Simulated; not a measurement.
## Al2O3 (R-3c): Al_i (8-fold void), q = 0

Wanted: the geometry of Al_i (8-fold void) at charge 0 in Al2O3 (R-3c), and the states that it brings. We take a cell of 80 host atoms with 1 Al put in.

Program: an electronic-structure code. Level of theory: plane-wave PAW DFT, PBEsol; relaxation and single points of a defect supercell. Results are calculated unless marked as measured.

## 1. The structure

The cell holds 81 atoms: 33 Al and 48 O. Its edges and angles: a = 10.278 Å, b = 10.278 Å, c = 10.278 Å, α = 55.3°, β = 55.3°, γ = 55.3°. It derives from Al2O3 (space group R-3c). Nearest the centre at fractional (0.495, 0.496, 0.009): Al81 at 0.00 Å, Al63 at 1.93 Å, Al12 at 1.93 Å, O47 at 1.93 Å, O10 at 1.93 Å, O59 at 1.98 Å, O28 at 1.98 Å, O75 at 2.04 Å.

As a file:

```xyz
81
Lattice="4.7733 2.7559 8.6752 -4.7733 2.7559 8.6752 0.0000 -5.5117 8.6752" Properties=species:S:1:pos:R:3 pbc="T T T"
Al    0.0000    0.0000    8.4317
Al    0.0000    0.0000   11.0876
Al    0.0000    0.0000    1.9253
Al    0.0000    0.0000    4.5811
O     0.9268   -1.3779    5.4220
O     1.6567    0.1137    7.5908
O    -1.6567   -0.1137    5.4220
O     0.7299    1.4916    5.4220
O    -0.7299   -1.4916    7.5908
O    -0.9268    1.3779    7.5908
Al    0.0000   -2.7559   12.7694
Al    0.0000   -2.7559   15.4252
Al    0.0000   -2.7559    6.2629
Al    0.0000   -2.7559    8.9188
O     0.9268   -4.1338    9.7597
O     1.6567   -2.6422   11.9285
O    -1.6567   -2.8696    9.7597
O     0.7299   -1.2642    9.7597
O    -0.7299   -4.2475   11.9285
O    -0.9268   -1.3779   11.9285
Al   -2.3867    1.3779   12.7694
Al   -2.3867    1.3779   15.4252
Al   -2.3867    1.3779    6.2629
Al   -2.3867    1.3779    8.9188
O    -1.4598    0.0000    9.7597
O    -0.7299    1.4916   11.9285
O    -4.0434    1.2642    9.7597
O    -1.6567    2.8696    9.7597
O    -3.1166   -0.1137   11.9285
O    -3.3135    2.7559   11.9285
Al   -2.3867   -1.3779   17.1070
Al   -2.3867   -1.3779   19.7628
Al   -2.3867   -1.3779   10.6005
Al   -2.3867   -1.3779   13.2564
O    -1.4598   -2.7559   14.0973
O    -0.7299   -1.2642   16.2661
O    -4.0434   -1.4916   14.0973
O    -1.6567    0.1137   14.0973
O    -3.1166   -2.8696   16.2661
O    -3.3135    0.0000   16.2661
Al    2.3867    1.3779   12.7694
Al    2.3867    1.3779   15.4252
Al    2.3867    1.3779    6.2629
Al    2.3867    1.3779    8.9188
O     3.3135    0.0000    9.7597
O     4.0434    1.4916   11.9285
O     0.7299    1.2642    9.7597
O     3.1166    2.8696    9.7597
O     1.6567   -0.1137   11.9285
O     1.4598    2.7559   11.9285
Al    2.3867   -1.3779   17.1070
Al    2.3867   -1.3779   19.7628
Al    2.3867   -1.3779   10.6005
Al    2.3867   -1.3779   13.2564
O     3.3135   -2.7559   14.0973
O     4.0434   -1.2642   16.2661
O     0.7299   -1.4916   14.0973
O     3.1166    0.1137   14.0973
O     1.6567   -2.8696   16.2661
O     1.4598    0.0000   16.2661
Al    0.0000    2.7559   17.1070
Al    0.0000    2.7559   19.7628
Al    0.0000    2.7559   10.6005
Al    0.0000    2.7559   13.2564
O     0.9268    1.3779   14.0973
O     1.6567    2.8696   16.2661
O    -1.6567    2.6422   14.0973
O     0.7299    4.2475   14.0973
O    -0.7299    1.2642   16.2661
O    -0.9268    4.1338   16.2661
Al    0.0000    0.0000   21.4446
Al    0.0000    0.0000   24.1004
Al    0.0000    0.0000   14.9382
Al    0.0000    0.0000   17.5940
O     0.9268   -1.3779   18.4349
O     1.6567    0.1137   20.6037
O    -1.6567   -0.1137   18.4349
O     0.7299    1.4916   18.4349
O    -0.7299   -1.4916   20.6037
O    -0.9268    1.3779   20.6037
Al   -0.0052    2.6795    8.6753
```

The host's dielectric constants go in as inputs: (3.29, 3.29, 3.26) for the electrons alone, (9.66, 9.66, 11.75) with the ions, from a response run on this crystal (DFPT, PBEsol) at that run's own cell.

The cell's shortest repeat is 9.5 Å.

The total moment is held at 1 μB.

## 2. Relaxing the atoms, PBEsol

Each atom starts 0.05 Å or so off its site in a random direction. Forces are taken at one point at (¼, ¼, ¼). The electron count is odd, so at least one spin is unpaired; this run locks the moment at 1 μB.

q0_M1.relax/input.yaml reads:

```yaml
crystal:
  lattice:
    - [2.38665266, 1.37793456, 4.33762254]
    - [-2.38665266, 1.37793456, 4.33762254]
    - [0.0, -2.75586912, 4.33762254]
  atoms:
    - { symbol: Al, position: [0.6479532, 0.6479532, 0.6479532] }
    - { symbol: Al, position: [0.8520468, 0.8520468, 0.8520468] }
    - { symbol: Al, position: [0.1479532, 0.1479532, 0.1479532] }
    - { symbol: Al, position: [0.3520468, 0.3520468, 0.3520468] }
    - { symbol: O, position: [0.44416831, 0.05583169, 0.75] }
    - { symbol: O, position: [0.94416831, 0.25, 0.55583169] }
    - { symbol: O, position: [0.05583169, 0.75, 0.44416831] }
    - { symbol: O, position: [0.75, 0.44416831, 0.05583169] }
    - { symbol: O, position: [0.25, 0.55583169, 0.94416831] }
    - { symbol: O, position: [0.55583169, 0.94416831, 0.25] }
  supercell: [2, 2, 2]
  defects:
    - { interstitial: { symbol: Al, position: [0.494839, 0.495925, 0.009237] } }
basis:
  ecutwfc: 420
  xc_grid: 2
hamiltonian:
  xc: pbesol
  pseudopotentials: { kind: paw, paw: { folder: soft_1 }, xc_functional: pbe }
kpoints:
  mp_grid: { grid: [1, 1, 1], shift: [0.25, 0.25, 0.25] }
magnetization:
  spin_polarized: true
  initial_magnetization: 1
  spin_locking: { lock_magnetization: hard }
scf:
  occupations: { method: fixed }
  max_iter: 100
output:
  forces: true
  charged_corrections: { epsilon: [3.29, 3.29, 3.26], static_epsilon: [9.66, 9.66, 11.75] }
relax:
  f_tol: 0.02
  max_steps: 80
  random_displacement: { amplitude: 0.05, seed: 5293 }
checkpoint:
  write: "../q0_M1.relax.run"
  compress: false
  write_wavefunctions: true
  write_every: 100000
```

Launch:

```console
$ dft run input.yaml --threads 4 --pin off --max-ram 7536MiB --backend cpu --events-out ev --progress --plain --runs-dir out
```

Numbers of over 12 decimals in the logs are rounded to 6 here.

What it wrote:

```text
[... repeated set-up lines and file paths are left out, and long positions are rounded to six places ...]
Engine: dft, aarch64-unknown-linux-gnu
Pseudopotentials: kind: paw
Pseudopotential: Al, paw, valence charge 3, recommended cutoff 420 eV (normal), soft_1/Al.paw
Pseudopotential: O, paw, valence charge 6, recommended cutoff 420 eV (normal), soft_1/O.paw
Functional definition: PBEsol
  exchange = pbesol_x
  correlation = pbesol_c
Crystal: 81 atoms, lattice volume = 684.717 Å³
Basis set: ecut = 420 eV, 13355 PW (Γ), exchange–correlation on 144×144×144 points (8 copies of the dense FFT grid, shifted against one another)
Bands: 275, of which v1, the nominal top of the filled ones, is band 194 counted from 1 (193 counted from 0)
Symmetry: 1 space group operations
k-points: 1
Non-local potential: Al, projectors of the file, l = 0: 2, l = 1: 2, l = 2: 1
Non-local potential: O, projectors of the file, l = 0: 2, l = 1: 2, l = 2: 1
PAW form: soft (Blöchl's): semilocal exchange-correlation on the pseudo side does not see the compensation charge
PAW frozen core: Al, regenerated for the run's functional, and the local potential with it (the file was generated under x = pbe(κ = 0.804, μ = 0.219515), c = pbe(β = 0.066725))
PAW frozen core: O, regenerated for the run's functional, and the local potential with it (the file was generated under x = pbe(κ = 0.804, μ = 0.219515), c = pbe(β = 0.066725))
PAW one-centre angular grid: Al, 110 points (default); XC on 64 Gauss nodes
PAW one-centre angular grid: O, 110 points (default); XC on 64 Gauss nodes
Initial density: superposition of atomic densities (chi_scale 0.1, normalization cell, long waves kept (reshape's long-wave potential 0.24 eV rms))
Starting moments: Σ|m| = 1 μB on 81 of 81 sites
Initial wavefunctions: pseudopotential atomic-orbital guess
Functional: x = pbesol(κ = 0.804, μ = 0.123457), c = pbesol(β = 0.046)
SCF iter   1: F=—  HF=-44362.551582 eV  |F-HF|=—  |Δ(HF+E_count)|=         —  Δρ=5.95e-2 (↑5.95e-2 ↓5.88e-2)  dr2=9.49e1  dr2_m=1.26e-1  M=1.000 μB ∫|m|=1.005 μB  β_m=0.30  ethr=3.10e-3  ⟨swp⟩=5.0  Hψ=1704  notcnv=0  defer=158
preconditioner: auto → Resta (q_TF=auto, 2.481 Å⁻¹)  ε∞=3.3  [insulator: Δε(μ)=0.776 eV  Ē_g=18.235 eV  n_scr=174 (ndim 8)  ℏωp=27.9 eV  f_vac=0.000  ε∞_Penn≈3.3]
spin=Collinear: Resta preconditioning applied to the charge; magnetization (m = ρ↑ − ρ↓) channel mixes plain (no charge-response kernel on spin).
SCF iter   2: F=—  HF=-44342.378147 eV  |F-HF|=—  |Δ(HF+E_count)|=    2.02e1  Δρ=2.90e-2 (↑2.90e-2 ↓2.88e-2)  dr2=2.38e1  dr2_m=3.58e-2  M=1.000 μB ∫|m|=1.007 μB  β_m=0.44  ethr=3.10e-3  ⟨swp⟩=3.0  Hψ=925  notcnv=0  defer=158
SCF iter   3: F=—  HF=-44335.998754 eV  |F-HF|=—  |Δ(HF+E_count)|=    6.38e0  Δρ=1.19e-2 (↑1.18e-2 ↓1.19e-2)  dr2=2.05e0  dr2_m=5.93e-3  M=1.000 μB ∫|m|=1.039 μB  β_m=0.68  ethr=3.10e-3  ⟨swp⟩=3.0  Hψ=788  notcnv=0  defer=157
SCF iter   4: F=—  HF=-44335.705294 eV  |F-HF|=—  |Δ(HF+E_count)|=   2.93e-1  Δρ=4.75e-3 (↑4.75e-3 ↓3.26e-3)  dr2=8.57e-1  dr2_m=9.34e-3  M=1.000 μB ∫|m|=1.058 μB  β_m=0.55  ethr=5.30e-4  ⟨swp⟩=3.5  Hψ=862  notcnv=0  defer=158
SCF iter   5: F=—  HF=-44335.577787 eV  |F-HF|=—  |Δ(HF+E_count)|=   1.28e-1  Δρ=1.35e-3 (↑1.35e-3 ↓8.64e-4)  dr2=3.18e-2  dr2_m=2.90e-3  M=1.000 μB ∫|m|=1.056 μB  β_m=0.62  ethr=2.21e-4  ⟨swp⟩=3.0  Hψ=548  notcnv=0  defer=159
SCF iter   6: F=—  HF=-44335.580699 eV  |F-HF|=—  |Δ(HF+E_count)|=   2.91e-3  Δρ=5.51e-4 (↑5.51e-4 ↓4.71e-4)  dr2=2.89e-3  dr2_m=8.77e-4  M=1.000 μB ∫|m|=1.049 μB  β_m=0.81  ethr=8.23e-6  ⟨swp⟩=3.5  Hψ=912  notcnv=0  defer=159
SCF iter   7: F=—  HF=-44335.584122 eV  |F-HF|=—  |Δ(HF+E_count)|=   3.42e-3  Δρ=3.34e-4 (↑3.34e-4 ↓1.75e-4)  dr2=1.53e-3  dr2_m=1.86e-4  M=1.000 μB ∫|m|=1.047 μB  β_m=0.77  ethr=7.48e-7  ⟨swp⟩=3.0  Hψ=794  notcnv=0  defer=159
SCF iter   8: F=—  HF=-44335.584212 eV  |F-HF|=—  |Δ(HF+E_count)|=   8.96e-5  Δρ=1.79e-4 (↑8.44e-5 ↓1.79e-4)  dr2=3.67e-4  dr2_m=4.39e-5  M=1.000 μB ∫|m|=1.046 μB  β_m=0.71  ethr=3.95e-7  ⟨swp⟩=2.5  Hψ=790  notcnv=0  defer=159
SCF iter   9: F=—  HF=-44335.584255 eV  |F-HF|=—  |Δ(HF+E_count)|=   4.34e-5  Δρ=9.55e-5 (↑9.55e-5 ↓4.67e-5)  dr2=3.82e-5  dr2_m=2.76e-5  M=1.000 μB ∫|m|=1.046 μB  β_m=0.86  ethr=9.49e-8  ⟨swp⟩=2.5  Hψ=786  notcnv=0  defer=159
SCF iter  10: F=—  HF=-44335.584320 eV  |F-HF|=—  |Δ(HF+E_count)|=   6.42e-5  Δρ=3.73e-5 (↑3.61e-5 ↓3.73e-5)  dr2=1.98e-5  dr2_m=1.95e-6  M=1.000 μB ∫|m|=1.046 μB  β_m=0.77  ethr=2.58e-9  ⟨swp⟩=5.0  Hψ=1676  notcnv=0
SCF iter  11: F=—  HF=-44335.584321 eV  |F-HF|=—  |Δ(HF+E_count)|=   1.34e-6  Δρ=1.21e-5 (↑1.21e-5 ↓1.04e-5)  dr2=1.95e-6  dr2_m=2.53e-7  M=1.000 μB ∫|m|=1.046 μB  β_m=0.76  ethr=2.58e-9  ⟨swp⟩=2.0  Hψ=1636  notcnv=0
SCF iter  12: F=—  HF=-44335.584321 eV  |F-HF|=—  |Δ(HF+E_count)|=   4.63e-7  Δρ=4.73e-6 (↑4.73e-6 ↓4.11e-6)  dr2=2.19e-7  dr2_m=7.14e-8  M=1.000 μB ∫|m|=1.046 μB  β_m=0.81  ethr=5.03e-10  ⟨swp⟩=3.0  Hψ=1236  notcnv=0
SCF iter  13: F=-44335.584322 eV  HF=-44335.584322 eV  |F-HF|=3.69e-8  |Δ(HF+E_count)|=   2.10e-7  Δρ=2.29e-6 (↑1.98e-6 ↓2.29e-6)  dr2=7.36e-8  dr2_m=5.95e-9  M=1.000 μB ∫|m|=1.046 μB  ethr=5.66e-11  ⟨swp⟩=3.0  Hψ=1092  notcnv=0
SCF 1 converged in 13 iterations: F = -44335.584322 eV  dr2 = 7.36e-8
  greatest PAW one-centre occupation: 0.878 electrons in one spin orbital (limit 2), on the O atom at site 9 (counted from 0), in its partial waves of l = 0
relax step   1: F+E_penalty+E_count = -44335.58432151 eV  Δ(F+E_penalty+E_count) = +0.000e0 eV  max|allowed force component| = 1.419e1 eV/Å  Δτ_max = 0.0000 Å  (13 SCF iters, dr2 threshold 1.00e-5 eV, accepted)
[... the SCF cycles and remarks between the steps are left out from here to the last step ...]
relax step   2: F+E_penalty+E_count = -44340.39734462 eV  Δ(F+E_penalty+E_count) = -4.813e0 eV  max|allowed force component| = 7.331e0 eV/Å  Δτ_max = 0.1605 Å  (6 SCF iters, dr2 threshold 1.00e-4 eV, accepted)
relax step   3: F+E_penalty+E_count = -44343.21629608 eV  Δ(F+E_penalty+E_count) = -2.819e0 eV  max|allowed force component| = 3.188e0 eV/Å  Δτ_max = 0.2000 Å  (7 SCF iters, dr2 threshold 1.00e-4 eV, accepted)
relax step   4: F+E_penalty+E_count = -44344.16003489 eV  Δ(F+E_penalty+E_count) = -9.437e-1 eV  max|allowed force component| = 7.871e-1 eV/Å  Δτ_max = 0.1941 Å  (6 SCF iters, dr2 threshold 1.00e-4 eV, accepted)
relax step   5: F+E_penalty+E_count = -44344.36863081 eV  Δ(F+E_penalty+E_count) = -2.086e-1 eV  max|allowed force component| = 5.319e-1 eV/Å  Δτ_max = 0.2000 Å  (6 SCF iters, dr2 threshold 3.87e-5 eV, accepted)
relax step   6: F+E_penalty+E_count = -44344.37773785 eV  Δ(F+E_penalty+E_count) = -9.107e-3 eV  max|allowed force component| = 6.220e-1 eV/Å  Δτ_max = 0.0747 Å  (6 SCF iters, dr2 threshold 1.77e-5 eV, accepted)
relax step   7: F+E_penalty+E_count = -44344.29732514 eV  Δ(F+E_penalty+E_count) = +8.041e-2 eV  max|allowed force component| = 5.167e-1 eV/Å  Δτ_max = 0.2000 Å  (5 SCF iters, dr2 threshold 1.00e-4 eV, rejected (line search))
relax step   8: F+E_penalty+E_count = -44344.43384893 eV  Δ(F+E_penalty+E_count) = -5.611e-2 eV  max|allowed force component| = 1.086e-1 eV/Å  Δτ_max = 0.0562 Å  (8 SCF iters, accepted)
relax step   9: F+E_penalty+E_count = -44344.43851613 eV  Δ(F+E_penalty+E_count) = -4.667e-3 eV  max|allowed force component| = 3.561e-2 eV/Å  Δτ_max = 0.0299 Å  (5 SCF iters, dr2 threshold 7.37e-7 eV, accepted)
relax step  10: F+E_penalty+E_count = -44344.43910132 eV  Δ(F+E_penalty+E_count) = -5.852e-4 eV  max|allowed force component| = 1.902e-2 eV/Å  Δτ_max = 0.0206 Å  (6 SCF iters, accepted)
relax step  11: F+E_penalty+E_count = -44344.43970091 eV  Δ(F+E_penalty+E_count) = -5.996e-4 eV  max|allowed force component| = 6.398e-2 eV/Å  Δτ_max = 0.0409 Å  (7 SCF iters, accepted)
relax step  12: F+E_penalty+E_count = -44344.44024153 eV  Δ(F+E_penalty+E_count) = -5.406e-4 eV  max|allowed force component| = 9.289e-2 eV/Å  Δτ_max = 0.0272 Å  (5 SCF iters, dr2 threshold 1.17e-6 eV, accepted)
relax step  13: F+E_penalty+E_count = -44344.44142864 eV  Δ(F+E_penalty+E_count) = -1.187e-3 eV  max|allowed force component| = 1.406e-1 eV/Å  Δτ_max = 0.0471 Å  (5 SCF iters, dr2 threshold 8.63e-6 eV, accepted)
relax step  14: F+E_penalty+E_count = -44344.44256470 eV  Δ(F+E_penalty+E_count) = -1.136e-3 eV  max|allowed force component| = 4.097e-2 eV/Å  Δτ_max = 0.0114 Å  (4 SCF iters, dr2 threshold 1.98e-5 eV, accepted)
relax step  15: F+E_penalty+E_count = -44344.43877890 eV  Δ(F+E_penalty+E_count) = +3.786e-3 eV  max|allowed force component| = 1.636e-1 eV/Å  Δτ_max = 0.0152 Å  (7 SCF iters, rejected (line search))
relax step  16: F+E_penalty+E_count = -44344.44297099 eV  Δ(F+E_penalty+E_count) = -4.063e-4 eV  max|allowed force component| = 3.412e-2 eV/Å  Δτ_max = 0.0074 Å  (7 SCF iters, accepted)
SCF iter   1: F=—  HF=-44344.445494 eV  |F-HF|=—  |Δ(HF+E_count)|=         —  Δρ=5.59e-4 (↑5.59e-4 ↓5.53e-4)  dr2=6.74e-3  dr2_m=2.98e-6  M=1.000 μB ∫|m|=1.028 μB  β_m=0.30  ethr=4.00e-5  ⟨swp⟩=5.0  Hψ=1078  notcnv=0  defer=159
SCF iter   2: F=—  HF=-44344.444366 eV  |F-HF|=—  |Δ(HF+E_count)|=   1.13e-3  Δρ=3.93e-4 (↑3.93e-4 ↓3.89e-4)  dr2=3.25e-3  dr2_m=1.56e-6  M=1.000 μB ∫|m|=1.028 μB  β_m=0.63  ethr=1.74e-6  ⟨swp⟩=1.0  Hψ=566  notcnv=0  defer=159
SCF iter   3: F=—  HF=-44344.443472 eV  |F-HF|=—  |Δ(HF+E_count)|=   8.94e-4  Δρ=9.39e-5 (↑9.34e-5 ↓9.39e-5)  dr2=1.74e-4  dr2_m=3.96e-8  M=1.000 μB ∫|m|=1.028 μB  β_m=0.59  ethr=8.40e-7  ⟨swp⟩=2.0  Hψ=700  notcnv=0  defer=158
SCF iter   4: F=—  HF=-44344.443447 eV  |F-HF|=—  |Δ(HF+E_count)|=   2.53e-5  Δρ=2.83e-5 (↑2.79e-5 ↓2.83e-5)  dr2=1.16e-5  dr2_m=6.93e-9  M=1.000 μB ∫|m|=1.028 μB  β_m=0.77  ethr=4.50e-8  ⟨swp⟩=2.0  Hψ=698  notcnv=0  defer=151
SCF iter   5: F=—  HF=-44344.443910 eV  |F-HF|=—  |Δ(HF+E_count)|=   4.63e-4  Δρ=7.23e-6 (↑7.23e-6 ↓7.19e-6)  dr2=1.04e-6  dr2_m=2.89e-10  M=1.000 μB ∫|m|=1.028 μB  β_m=0.69  ethr=3.01e-9  ⟨swp⟩=2.0  Hψ=770  notcnv=0  defer=149
SCF iter   6: F=-44344.443910 eV  HF=-44344.443910 eV  |F-HF|=3.07e-8  |Δ(HF+E_count)|=   1.92e-7  Δρ=2.43e-6 (↑2.43e-6 ↓2.43e-6)  dr2=9.18e-8  dr2_m=1.06e-10  M=1.000 μB ∫|m|=1.028 μB  ethr=2.58e-11  ⟨swp⟩=3.0  Hψ=1730  notcnv=0
SCF 17 converged in 6 iterations: F = -44344.443910 eV  dr2 = 9.18e-8
relax step  17: F+E_penalty+E_count = -44344.44390951 eV  Δ(F+E_penalty+E_count) = -9.385e-4 eV  max|allowed force component| = 8.756e-3 eV/Å  Δτ_max = 0.0342 Å  (6 SCF iters, accepted)
NSCF: frozen V_eff on 1 k-points
the band table was solved once a step of the walk had ended and its energy, with any forces and stress, was formed, with the checks that follow a solve (2775 applications of the Hamiltonian). They found nothing against the state; [...]
SCF converged after 6 iterations
Stability checked in part: among states of this total moment the steps that led to this state did not find it unstable. No probe was made; neither looks for a lower state of another moment (fixed_total_moment; see scf.lower_state_search)
Magnetization: 1.0000 μB (194.0000 up, 193.0000 down)
Absolute magnetization: 1.0282 μB (∫|ρ↑−ρ↓|, with the PAW one-centre terms)
Spin contamination: 0.0003 ħ² per cell (⟨S²⟩ above its minimum at these occupations)
Per-site moments (μB) at R_I (Å): [(0.00357672, 0.753042), (0.00343669, 0.766032), (0.00249768, 0.760293), [... 78 left out ...]
Free energy (F): -44344.443910 eV
Harris-Foulkes:  -44344.443910 eV  (|F-HF|=3.07e-8)
Internal energy: -44344.443910 eV  (E = F + TS)
E sigma→0 (E₀):  -44344.443910 eV
Fermi energy:    14.124245 (↑ 14.124245, ↓ 12.694589) eV
--- Per-component energies (eV) ---
  E_band       = 546.072496
  E_kinetic    = 9159.868992
  E_local      = -15700.522504  (includes V_loc(G=0)·N_el)
  E_nonlocal   = 2849.305825
  E_hartree    = 5968.048285
  E_xc         = -4732.586020
  E_vxc        = -5462.912384  (∫ρ·V_xc dr)
  E_paw        = -22641.507432  (= ΣΔE_a)
  E_vpaw       = -2235.802208  (= ΣTr[D̂ρ^β])
  E_aug_tail   = 0.037979  (compensation charges beyond the density's cutoff)
  E_ewald      = -19249.414444
  E_core_change = 2.325409  (= ΣΔE_core)
  E_smearing   = -0.000000  (= −TS)
  E_closure    = -0.000000  (closes the sum)
  Σ components = -44344.443910   (vs F -44344.443910, Δ=0.00e0)
--- Forces (eV/Å), atoms counted from 1 ---
  atom   1  Al     0.00040282    -0.00328363    -0.00212719
  atom   2  Al    -0.00142184    -0.00116752     0.00152843
  [... 7 atoms left out ...]
  atom  10  O     -0.00216607     0.00761289    -0.00214086
  [... 1 atom left out ...]
  atom  12  Al     0.00402714     0.00391706    -0.00812701
  [... 15 atoms left out ...]
  atom  28  O     -0.00608462     0.00305233     0.00534203
  [... 7 atoms left out ...]
  atom  36  O     -0.00535095     0.00580783    -0.00298724
  [... 10 atoms left out ...]
  atom  47  O     -0.00233440    -0.00307323    -0.00119273
  [... 11 atoms left out ...]
  atom  59  O     -0.00353774     0.00311086    -0.00001254
  [... 3 atoms left out ...]
  atom  63  Al     0.00063563    -0.00543708     0.00875548
  [... 11 atoms left out ...]
  atom  75  O      0.00201926    -0.00165075    -0.00018982
  [... 5 atoms left out ...]
  atom  81  Al     0.00159807    -0.00175491    -0.00263516
  max |Σ_I F_I| component: 6.58e-5 eV/Å
--- Band table (eV) ---
  k-point 0 ↑: bands = ["-11.4839", "-10.9523", "-10.6425", "-10.4715", [... 267 left out ...] "20.6992", "20.8157", "20.8274", "20.8890"]
  k-point 0 ↓: bands = ["-11.4672", "-10.9375", "-10.6261", "-10.4570", [... 267 left out ...] "20.7349", "20.8531", "20.8670", "20.9251"]
--- Relaxed structure (17 steps of the walk, 15 accepted, 0 SCFs on fresh bases) ---
  F+E_penalty+E_count = -44344.44390951 eV   max|allowed force component| = 8.756e-3 eV/Å
  atoms:
    - { symbol: Al, position: [0.325476, 0.311797, 0.333700] }
    - { symbol: Al, position: [0.426243, 0.421560, 0.426790] }
    [... 7 atoms left out ...]
    - { symbol: O, position: [0.297106, 0.469849, 0.116718] }
    [... 1 atom left out ...]
    - { symbol: Al, position: [0.414872, 0.415664, 0.915129] }
    [... 15 atoms left out ...]
    - { symbol: O, position: [0.337430, 0.753065, 0.025643] }
    [... 7 atoms left out ...]
    - { symbol: O, position: [0.468952, 0.617063, 0.797880] }
    [... 10 atoms left out ...]
    - { symbol: O, position: [0.525067, 0.338686, 0.252768] }
    [... 11 atoms left out ...]
    - { symbol: O, position: [0.616083, 0.298528, 0.969473] }
    [... 3 atoms left out ...]
    - { symbol: Al, position: [0.592261, 0.592009, 0.090923] }
    [... 11 atoms left out ...]
    - { symbol: O, position: [0.753107, 0.526643, 0.837596] }
    [... 5 atoms left out ...]
    - { symbol: Al, position: [0.506316, 0.508997, 0.008533] }
```

Run time: 4.4 min. Hardware: 4 threads of Arm Neoverse V1, shared host; peak memory 2.2 GiB; 17 min of CPU time.

The steps of the relaxation:

```csv
step,energy less that of the first step (eV),largest force component (eV/Å)
1,0.0000,14.1852
2,-4.8130,7.3308
3,-7.6320,3.1881
4,-8.5757,0.7871
5,-8.7843,0.5319
6,-8.7934,0.6220
7,-8.7130,0.5167
8,-8.8495,0.1086
9,-8.8542,0.0356
10,-8.8548,0.0190
11,-8.8554,0.0640
12,-8.8559,0.0929
13,-8.8571,0.1406
14,-8.8582,0.0410
15,-8.8545,0.1636
16,-8.8586,0.0341
17,-8.8596,0.0088
```

Relaxation steps 7, 15 were tried and not accepted.

The atoms that moved most (Å, from the sites as typed, ahead of the random displacement, the mean shift of all atoms taken out):

```csv
atom,dx,dy,dz,length
Al63,0.006,0.004,0.461,0.461
O75,0.159,0.286,-0.067,0.334
O47,0.164,-0.279,-0.074,0.332
O28,-0.323,-0.008,-0.078,0.332
Al12,0.001,-0.001,-0.282,0.282
Al64,0.000,-0.002,0.218,0.218
Al81,-0.003,0.069,0.206,0.218
O36,0.028,-0.143,0.077,0.164
```

The largest force component ends at 0.0088 eV/Å, within the tolerance of 0.02 eV/Å. The energy fell by 8.86 eV, counted from the randomly displaced start.

Neighbours of Al81 at the end:

| atom | distance (Å) |
| --- | --- |
| O10 | 1.944 |
| O36 | 1.948 |
| O59 | 1.952 |
| O28 | 2.131 |
| O47 | 2.138 |
| O75 | 2.156 |
| Al63 | 2.181 |
| Al12 | 2.413 |

[end of part 1 of 2]

[Logs are printed without paths, hosts, clocks, repeated set-up lines and the standing remarks that a program may print on its own settings, such as how far it seeks lower states.]

[Hosts, paths, dates, database ids (printed as entryN), source tags and the programs' standing remarks are cut or masked in the printed files.]

[A defect's name tells the site on which it was built; relaxed atoms can leave that site.]

[For some hosts the program warned that the k-mesh of the response run may be too coarse for force constants and the static dielectric constant; such warnings are not shown here.]
